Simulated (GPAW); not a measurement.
# Cost against accuracy in the optics of SiO2 (Stishovite)

Settings are changed, step by step, from a base run on SiO2 (Stishovite).

Main program and level: GPAW 26.7.0; DFT, PBE, plane-wave PAW (GPAW data sets), scalar-relativistic, RPA, optical limit.

### 1. The starting structure

It takes space group P4_2/mnm (No. 136, tetragonal). Conventional cell: a = 4.177 Å, b = 4.177 Å, c = 2.665 Å, α = 90.00°, β = 90.00°, γ = 90.00°. Nearest to Si lie 6 O at 1.76 to 1.81 Å. O has 3 Si at 1.76 to 1.81 Å nearest. Farther neighbours and most contacts between anions are not listed.

As a file:

```xyz
6
Lattice="4.1773 0.0000 0.0000 0.0000 4.1773 0.0000 0.0000 0.0000 2.6652" Properties=species:S:1:pos:R:3 pbc="T T T"
Si    2.0886    2.0886    1.3326
Si    0.0000    0.0000    0.0000
O     3.3665    0.8108    1.3326
O     2.8995    2.8995    0.0000
O     0.8108    3.3665    1.3326
O     1.2778    1.2778    0.0000
```

### 2. Bands for the response

The response needs many more empty bands than the density does.

This step: DFT, PBE, plane-wave PAW (GPAW data sets), scalar-relativistic, bands at fixed density (GPAW 26.7.0).

Input file nscf.py:

```python
from ase.dft.bandgap import bandgap
from gpaw import GPAW, FermiDirac

calc = GPAW('gs.gpw').fixed_density(kpts={'size': (8, 8, 12), 'gamma': True}, nbands=49, convergence={'bands': 43},
                                    occupations=FermiDirac(0.001), txt='nscf.txt')
print('gap (eV)', bandgap(calc, output=None)[0])
print('direct gap (eV)', bandgap(calc, direct=True, output=None)[0])
print('top band over the Fermi level (eV)', min(calc.get_eigenvalues(kpt=k)[42] for k in range(len(calc.get_ibz_k_points()))) - calc.get_fermi_level())
calc.write('full.gpw', mode='all')
```

Run with:

```
$ OMP_NUM_THREADS=1 python nscf.py
```

Numbers of over 12 decimals in the logs are rounded to 6 here.

Output:

```text
Diagonalizing LCAO Hamiltonian
Converting LCAO to pw mode
convergence criteria:
- Maximum integral of absolute [eigenst]ate change: 4e-08 eV^2 / valence electron
maximum number of iterations: 150

SCF iterations
|iter     |      energy | eigst |  dens |
|iter:   1||             | +3.35 |       |
|iter:   2||             | +2.15 |       |
|iter:   3||             | +1.12 |       |
[...]
|iter:  11||             | -6.50 |       |
|iter:  12||             | -7.28 |       |
|iter:  13||             | -7.90c|       |
SCF steps: 13
  __  _  _
 | _ |_)|_||  |
 |__||  | ||/\| - 26.7.0

Versions:
  Python: 3.12.14
  ASE:    3.29.0
  Numpy:  2.5.5
  Scipy:  1.18.1
  Libxc:  7.0.0

Input parameters:
  mode=PW(ecut=550.0),
  convergence={'bands': 43},
  gpts=array([24, 24, 15]),
  kpts=MonkhorstPack(size=(8, 8, 12), gamma=True),
  maxiter=150,
  nbands=49,
  occupations=Occupations(name='fermi-dirac', width=0.001, fixmagmom=False),
  parallel={},
  xc=XC(name='PBE')

--- standard output ---
gap (eV) 5.660992
direct gap (eV) 5.660992
top band over the Fermi level (eV) 28.261268
```

Run time: 3.5 min. Hardware: 1 thread of Arm Neoverse V1, shared host; peak memory 0.36 GiB.

This step gave:

| Property | Result |
| --- | --- |
| gap on the k-mesh | 5.661 eV |
| direct gap on the mesh | 5.661 eV |

### 3. Dielectric function, RPA

Local fields let the induced charge screen the field inside the cell, which as a rule lowers ε, most along directions where the density is uneven.

This step: DFT, PBE, plane-wave PAW (GPAW data sets), scalar-relativistic, RPA, optical limit (GPAW 26.7.0).

Input file df.py:

```python
from gpaw.response.df import DielectricFunction

df = DielectricFunction('full.gpw', frequencies={'type': 'nonlinear', 'domega0': 0.03, 'omega2': 8},
                        ecut=70,
                        eta=0.12,
                        nbands=43,
                        txt='df.txt')
for direction in ['x', 'z']:
    df.get_dielectric_function(xc='RPA', direction=direction, filename=f'df_{direction}.csv')
```

Run with:

```
$ OMP_NUM_THREADS=1 python df.py
```

Output:

```text
Using integrator: PointIntegrator
NonLinearFrequencyDescriptor(from 0.000 to 57.539 eV, 483 points)
Nonperiodic BCs:  [False False False]
Using integrator: PointIntegrator
NonLinearFrequencyDescriptor(from 0.000 to 57.539 eV, 483 points)
Nonperiodic BCs:  [False False False]

Calculating chi0 body with:
    Ground state adapter containing:
    Number of spins: 1
    Number of kpoints: 768
    Number of irreducible kpoints: 147
    Number of completely occupied states: 16
    Number of partially occupied states: 16

    Linear response parametrization:
    q_c: [0.0, 0.0, 0.0]
[...]
Calculating chi0 optical extensions with:
    Ground state adapter containing:
    Number of spins: 1
    Number of kpoints: 768
    Number of irreducible kpoints: 147
    Number of completely occupied states: 16
    Number of partially occupied states: 16

    Linear response parametrization:
    Number of frequency points: 483
    Planewave cutoff: 70.0
    Number of bands: 43
    Number of planewaves: 67
    Broadening (eta): 0.12
Integrating chi0 head and wings.

Symmetries of q_c:
    Direct symmetries (Uq -> q): 8
    Indirect symmetries (TUq -> q): 0
In total 8 allowed symmetries.

147 groups of equivalent kpoints. 80.859375% reduction.

Integral kind: spectral function wings
```

Wall time 33 s (1 thread); peak memory 0.31 GiB.

Numbers from this step:

```
electronic dielectric constant ε∞, mean over x, y and z (by symmetry where fewer were run) : 3.260
```

Values under the direct gap are tails of Lorentzian lines. Im ε against photon energy; read off at these points:

```csv
photon energy (eV),E ∥ x,E ∥ z
0.00,0,0
0.50,0.00150,0.00153
1.00,0.00303,0.00310
1.50,0.00464,0.00473
2.00,0.00637,0.00646
2.50,0.00829,0.00833
3.00,0.0105,0.0104
3.50,0.0130,0.0128
4.00,0.0162,0.0155
4.50,0.0202,0.0187
5.00,0.0259,0.0227
5.50,0.0349,0.0277
6.00,0.0599,0.0345
6.50,0.190,0.0454
7.00,0.425,0.0640
7.50,0.710,0.142
8.00,0.677,0.256
8.50,0.843,0.690
9.00,1.16,1.19
9.50,1.98,1.01
10.00,2.28,1.95
10.50,2.64,2.80
11.00,2.14,2.83
11.50,2.72,4.55
12.00,3.97,6.16
12.34,4.50,8.25
12.42,4.33,8.48
12.50,4.23,8.16
13.00,3.93,6.85
13.50,4.14,5.25
```

The Im ε (E ∥ x) has a distinct peak at 12.3 eV. 

### 4. Scissors of 0.25 eV

A scissors shift moves all empty bands up rigidly, as a cheap stand-in for the quasiparticle correction.

Edit df.py of step 3 so:

```diff
@@ -6,2 +6,3 @@
                         nbands=43,
+                        eshift=0.25,
                         txt='df.txt')
```

Run with:

```
$ OMP_NUM_THREADS=1 python df.py
```

Output:

```text
Using integrator: PointIntegrator
NonLinearFrequencyDescriptor(from 0.000 to 57.539 eV, 483 points)
Nonperiodic BCs:  [False False False]
Using integrator: PointIntegrator
NonLinearFrequencyDescriptor(from 0.000 to 57.539 eV, 483 points)
Nonperiodic BCs:  [False False False]

Calculating chi0 body with:
    Ground state adapter containing:
    Number of spins: 1
    Number of kpoints: 768
    Number of irreducible kpoints: 147
    Number of completely occupied states: 16
    Number of partially occupied states: 16

    Linear response parametrization:
    q_c: [0.0, 0.0, 0.0]
[...]
Calculating chi0 optical extensions with:
    Ground state adapter containing:
    Number of spins: 1
    Number of kpoints: 768
    Number of irreducible kpoints: 147
    Number of completely occupied states: 16
    Number of partially occupied states: 16

    Linear response parametrization:
    Number of frequency points: 483
    Planewave cutoff: 70.0
    Number of bands: 43
    Number of planewaves: 67
    Broadening (eta): 0.12
Integrating chi0 head and wings.

Symmetries of q_c:
    Direct symmetries (Uq -> q): 8
    Indirect symmetries (TUq -> q): 0
In total 8 allowed symmetries.

147 groups of equivalent kpoints. 80.859375% reduction.

Integral kind: spectral function wings
```

Elapsed: 33 s, on 1 thread; peak memory 0.31 GiB.

Read-outs, printed or worked out from the files:

```
electronic dielectric constant ε∞, mean over x, y and z (by symmetry where fewer were run) : 3.222
```

The runs together, line E ∥ x. Table of Im ε, E ∥ x by photon energy; read off at these points:

```
photon energy (eV)  base run  scissors of 0.25 eV
             0.000         0                    0
             0.250    7.5e-4               7.0e-4
             0.500   0.00150              0.00140
             0.750   0.00225              0.00211
             1.000   0.00303              0.00284
             1.250   0.00382              0.00358
             1.500   0.00464              0.00434
             1.750   0.00549              0.00513
             2.000   0.00637              0.00595
             2.250   0.00730              0.00682
             2.500   0.00829              0.00773
             2.750   0.00934              0.00869
             3.000    0.0105              0.00973
             3.250    0.0117               0.0108
             3.500    0.0130               0.0120
             3.750    0.0145               0.0134
             4.000    0.0162               0.0148
             4.250    0.0181               0.0165
             4.500    0.0202               0.0184
             4.750    0.0228               0.0205
             5.000    0.0259               0.0230
             5.250    0.0297               0.0261
             5.500    0.0349               0.0300
             5.750    0.0429               0.0352
             6.000    0.0599               0.0431
             6.250    0.0932               0.0601
             6.500     0.190               0.0929
             6.750     0.292                0.191
             7.000     0.425                0.293
             7.250     0.565                0.421
             7.500     0.710                0.567
             7.750     0.631                0.702
             8.000     0.677                0.631
             8.250     0.759                0.677
             8.500     0.843                0.759
             8.750      1.05                0.842
             9.000      1.16                 1.05
             9.250      1.65                 1.16
             9.500      1.98                 1.66
             9.750      2.17                 1.97
            10.000      2.28                 2.17
            10.250      2.47                 2.27
            10.500      2.64                 2.48
            10.750      2.31                 2.63
            11.000      2.14                 2.31
            11.250      2.47                 2.14
            11.500      2.72                 2.47
            11.750      3.25                 2.72
            12.000      3.97                 3.24
            12.250      4.44                 3.97
            12.342      4.50                 4.15
            12.500      4.23                 4.44
            12.585      4.25                 4.50
            12.750      4.39                 4.23
            13.000      3.93                 4.39
            13.250      4.01                 3.94
            13.500      4.14                 4.01
            13.750      4.17                 4.13
```

ε∞ goes from 3.26 to 3.22, at about the same cost with the bands' step included (this step alone took 33 s, against 33 s).

The Im ε, E ∥ x (base run) has a distinct peak at 12.3 eV. 

### 5. Scissors of 0.5 eV

Edit df.py of step 4 so:

```diff
@@ -6,3 +6,3 @@
                         nbands=43,
-                        eshift=0.25,
+                        eshift=0.5,
                         txt='df.txt')
```

Run with:

```
$ OMP_NUM_THREADS=1 python df.py
```

Output:

```text
Using integrator: PointIntegrator
NonLinearFrequencyDescriptor(from 0.000 to 57.539 eV, 483 points)
Nonperiodic BCs:  [False False False]
Using integrator: PointIntegrator
NonLinearFrequencyDescriptor(from 0.000 to 57.539 eV, 483 points)
Nonperiodic BCs:  [False False False]

Calculating chi0 body with:
    Ground state adapter containing:
    Number of spins: 1
    Number of kpoints: 768
    Number of irreducible kpoints: 147
    Number of completely occupied states: 16
    Number of partially occupied states: 16

    Linear response parametrization:
    q_c: [0.0, 0.0, 0.0]
[...]
Calculating chi0 optical extensions with:
    Ground state adapter containing:
    Number of spins: 1
    Number of kpoints: 768
    Number of irreducible kpoints: 147
    Number of completely occupied states: 16
    Number of partially occupied states: 16

    Linear response parametrization:
    Number of frequency points: 483
    Planewave cutoff: 70.0
    Number of bands: 43
    Number of planewaves: 67
    Broadening (eta): 0.12
Integrating chi0 head and wings.

Symmetries of q_c:
    Direct symmetries (Uq -> q): 8
    Indirect symmetries (TUq -> q): 0
In total 8 allowed symmetries.

147 groups of equivalent kpoints. 80.859375% reduction.

Integral kind: spectral function wings
```

It took 33 s on 1 thread; peak memory 0.31 GiB.

Read-outs, printed or worked out from the files:

| Item | Value |
| --- | --- |
| electronic dielectric constant ε∞, mean over x, y and z (by symmetry where fewer were run) | 3.184 |

The runs together, line E ∥ x. The Im ε, E ∥ x by photon energy; read off at these points:

```
photon energy (eV)  base run  scissors of 0.5 eV
              0.00         0                   0
              0.50   0.00150             0.00132
              1.00   0.00303             0.00266
              1.50   0.00464             0.00407
              2.00   0.00637             0.00557
              2.50   0.00829             0.00722
              3.00    0.0105             0.00906
              3.50    0.0130              0.0112
              4.00    0.0162              0.0137
              4.50    0.0202              0.0168
              5.00    0.0259              0.0208
              5.50    0.0349              0.0263
              6.00    0.0599              0.0354
              6.50     0.190              0.0604
              7.00     0.425               0.189
              7.50     0.710               0.423
              8.00     0.677               0.696
              8.50     0.843               0.677
              9.00      1.16               0.844
              9.50      1.98                1.16
             10.00      2.28                1.97
             10.50      2.64                2.28
             11.00      2.14                2.64
             11.50      2.72                2.15
             12.00      3.97                2.73
             12.34      4.50                3.38
             12.50      4.23                3.97
             12.83      4.29                4.51
             13.00      3.93                4.23
             13.50      4.14                3.94
```

ε∞ goes from 3.26 to 3.18, at about the same cost with the bands' step included (this step alone took 33 s, against 33 s).

The Im ε, E ∥ x (base run) has a distinct peak at 12.3 eV. 

### 6. Scissors of 0.75 eV

The gap is opened by hand; the transitions move up and the static response falls.

Edit df.py of step 5 so:

```diff
@@ -6,3 +6,3 @@
                         nbands=43,
-                        eshift=0.5,
+                        eshift=0.75,
                         txt='df.txt')
```

Run with:

```
$ OMP_NUM_THREADS=1 python df.py
```

Output:

```text
Using integrator: PointIntegrator
NonLinearFrequencyDescriptor(from 0.000 to 57.539 eV, 483 points)
Nonperiodic BCs:  [False False False]
Using integrator: PointIntegrator
NonLinearFrequencyDescriptor(from 0.000 to 57.539 eV, 483 points)
Nonperiodic BCs:  [False False False]

Calculating chi0 body with:
    Ground state adapter containing:
    Number of spins: 1
    Number of kpoints: 768
    Number of irreducible kpoints: 147
    Number of completely occupied states: 16
    Number of partially occupied states: 16

    Linear response parametrization:
    q_c: [0.0, 0.0, 0.0]
[...]
Calculating chi0 optical extensions with:
    Ground state adapter containing:
    Number of spins: 1
    Number of kpoints: 768
    Number of irreducible kpoints: 147
    Number of completely occupied states: 16
    Number of partially occupied states: 16

    Linear response parametrization:
    Number of frequency points: 483
    Planewave cutoff: 70.0
    Number of bands: 43
    Number of planewaves: 67
    Broadening (eta): 0.12
Integrating chi0 head and wings.

Symmetries of q_c:
    Direct symmetries (Uq -> q): 8
    Indirect symmetries (TUq -> q): 0
In total 8 allowed symmetries.

147 groups of equivalent kpoints. 80.859375% reduction.

Integral kind: spectral function wings
```

The job ended after 33 s (1 thread; peak memory 0.31 GiB).

This step gave:

```
electronic dielectric constant ε∞, mean over x, y and z (by symmetry where fewer were run) : 3.149
main peak of Im epsilon, first axis                                                        : 13.07 eV
```

The runs together, line E ∥ x. Im ε, E ∥ x against photon energy; read off at these points:

```
photon energy (eV)  base run  scissors of 0.75 eV
              0.00         0                    0
              0.50   0.00150              0.00124
              1.00   0.00303              0.00251
              1.50   0.00464              0.00383
              2.00   0.00637              0.00523
              2.50   0.00829              0.00676
              3.00    0.0105              0.00846
              3.50    0.0130               0.0104
              4.00    0.0162               0.0127
              4.50    0.0202               0.0154
              5.00    0.0259               0.0189
              5.50    0.0349               0.0235
              6.00    0.0599               0.0304
              6.50     0.190               0.0435
              7.00     0.425               0.0937
              7.50     0.710                0.294
              8.00     0.677                0.568
              8.50     0.843                0.633
              9.00      1.16                0.758
              9.50      1.98                 1.05
             10.00      2.28                 1.65
             10.50      2.64                 2.17
             11.00      2.14                 2.48
             11.50      2.72                 2.31
             12.00      3.97                 2.47
             12.34      4.50                 2.80
             12.50      4.23                 3.25
             13.00      3.93                 4.44
             13.08      3.87                 4.50
             13.50      4.14                 4.39
```

ε∞ goes from 3.26 to 3.15, at about the same cost with the bands' step included (this step alone took 33 s, against 33 s).

The Im ε, E ∥ x (base run) has a distinct peak at 12.3 eV. 

### 7. Scissors of 1 eV

Edit df.py of step 6 so:

```diff
@@ -6,3 +6,3 @@
                         nbands=43,
-                        eshift=0.75,
+                        eshift=1,
                         txt='df.txt')
```

Run with:

```
$ OMP_NUM_THREADS=1 python df.py
```

Output:

```text
Using integrator: PointIntegrator
NonLinearFrequencyDescriptor(from 0.000 to 57.539 eV, 483 points)
Nonperiodic BCs:  [False False False]
Using integrator: PointIntegrator
NonLinearFrequencyDescriptor(from 0.000 to 57.539 eV, 483 points)
Nonperiodic BCs:  [False False False]

Calculating chi0 body with:
    Ground state adapter containing:
    Number of spins: 1
    Number of kpoints: 768
    Number of irreducible kpoints: 147
    Number of completely occupied states: 16
    Number of partially occupied states: 16

    Linear response parametrization:
    q_c: [0.0, 0.0, 0.0]
[...]
Calculating chi0 optical extensions with:
    Ground state adapter containing:
    Number of spins: 1
    Number of kpoints: 768
    Number of irreducible kpoints: 147
    Number of completely occupied states: 16
    Number of partially occupied states: 16

    Linear response parametrization:
    Number of frequency points: 483
    Planewave cutoff: 70.0
    Number of bands: 43
    Number of planewaves: 67
    Broadening (eta): 0.12
Integrating chi0 head and wings.

Symmetries of q_c:
    Direct symmetries (Uq -> q): 8
    Indirect symmetries (TUq -> q): 0
In total 8 allowed symmetries.

147 groups of equivalent kpoints. 80.859375% reduction.

Integral kind: spectral function wings
```

Elapsed: 33 s, on 1 thread; peak memory 0.31 GiB.

This step gave:

| Item | Value |
| --- | --- |
| electronic dielectric constant ε∞, mean over x, y and z (by symmetry where fewer were run) | 3.114 |

[end of part 1 of 2]

[Machine, clock and banner lines and Python warnings are left out of the logs.]

[Logs are printed without paths, hosts, clocks, repeated set-up lines and the standing remarks that a program may print on its own settings, such as how far it seeks lower states.]

[Hosts, paths, dates, database ids (printed as entryN), source tags and the programs' standing remarks are cut or masked in the printed files.]
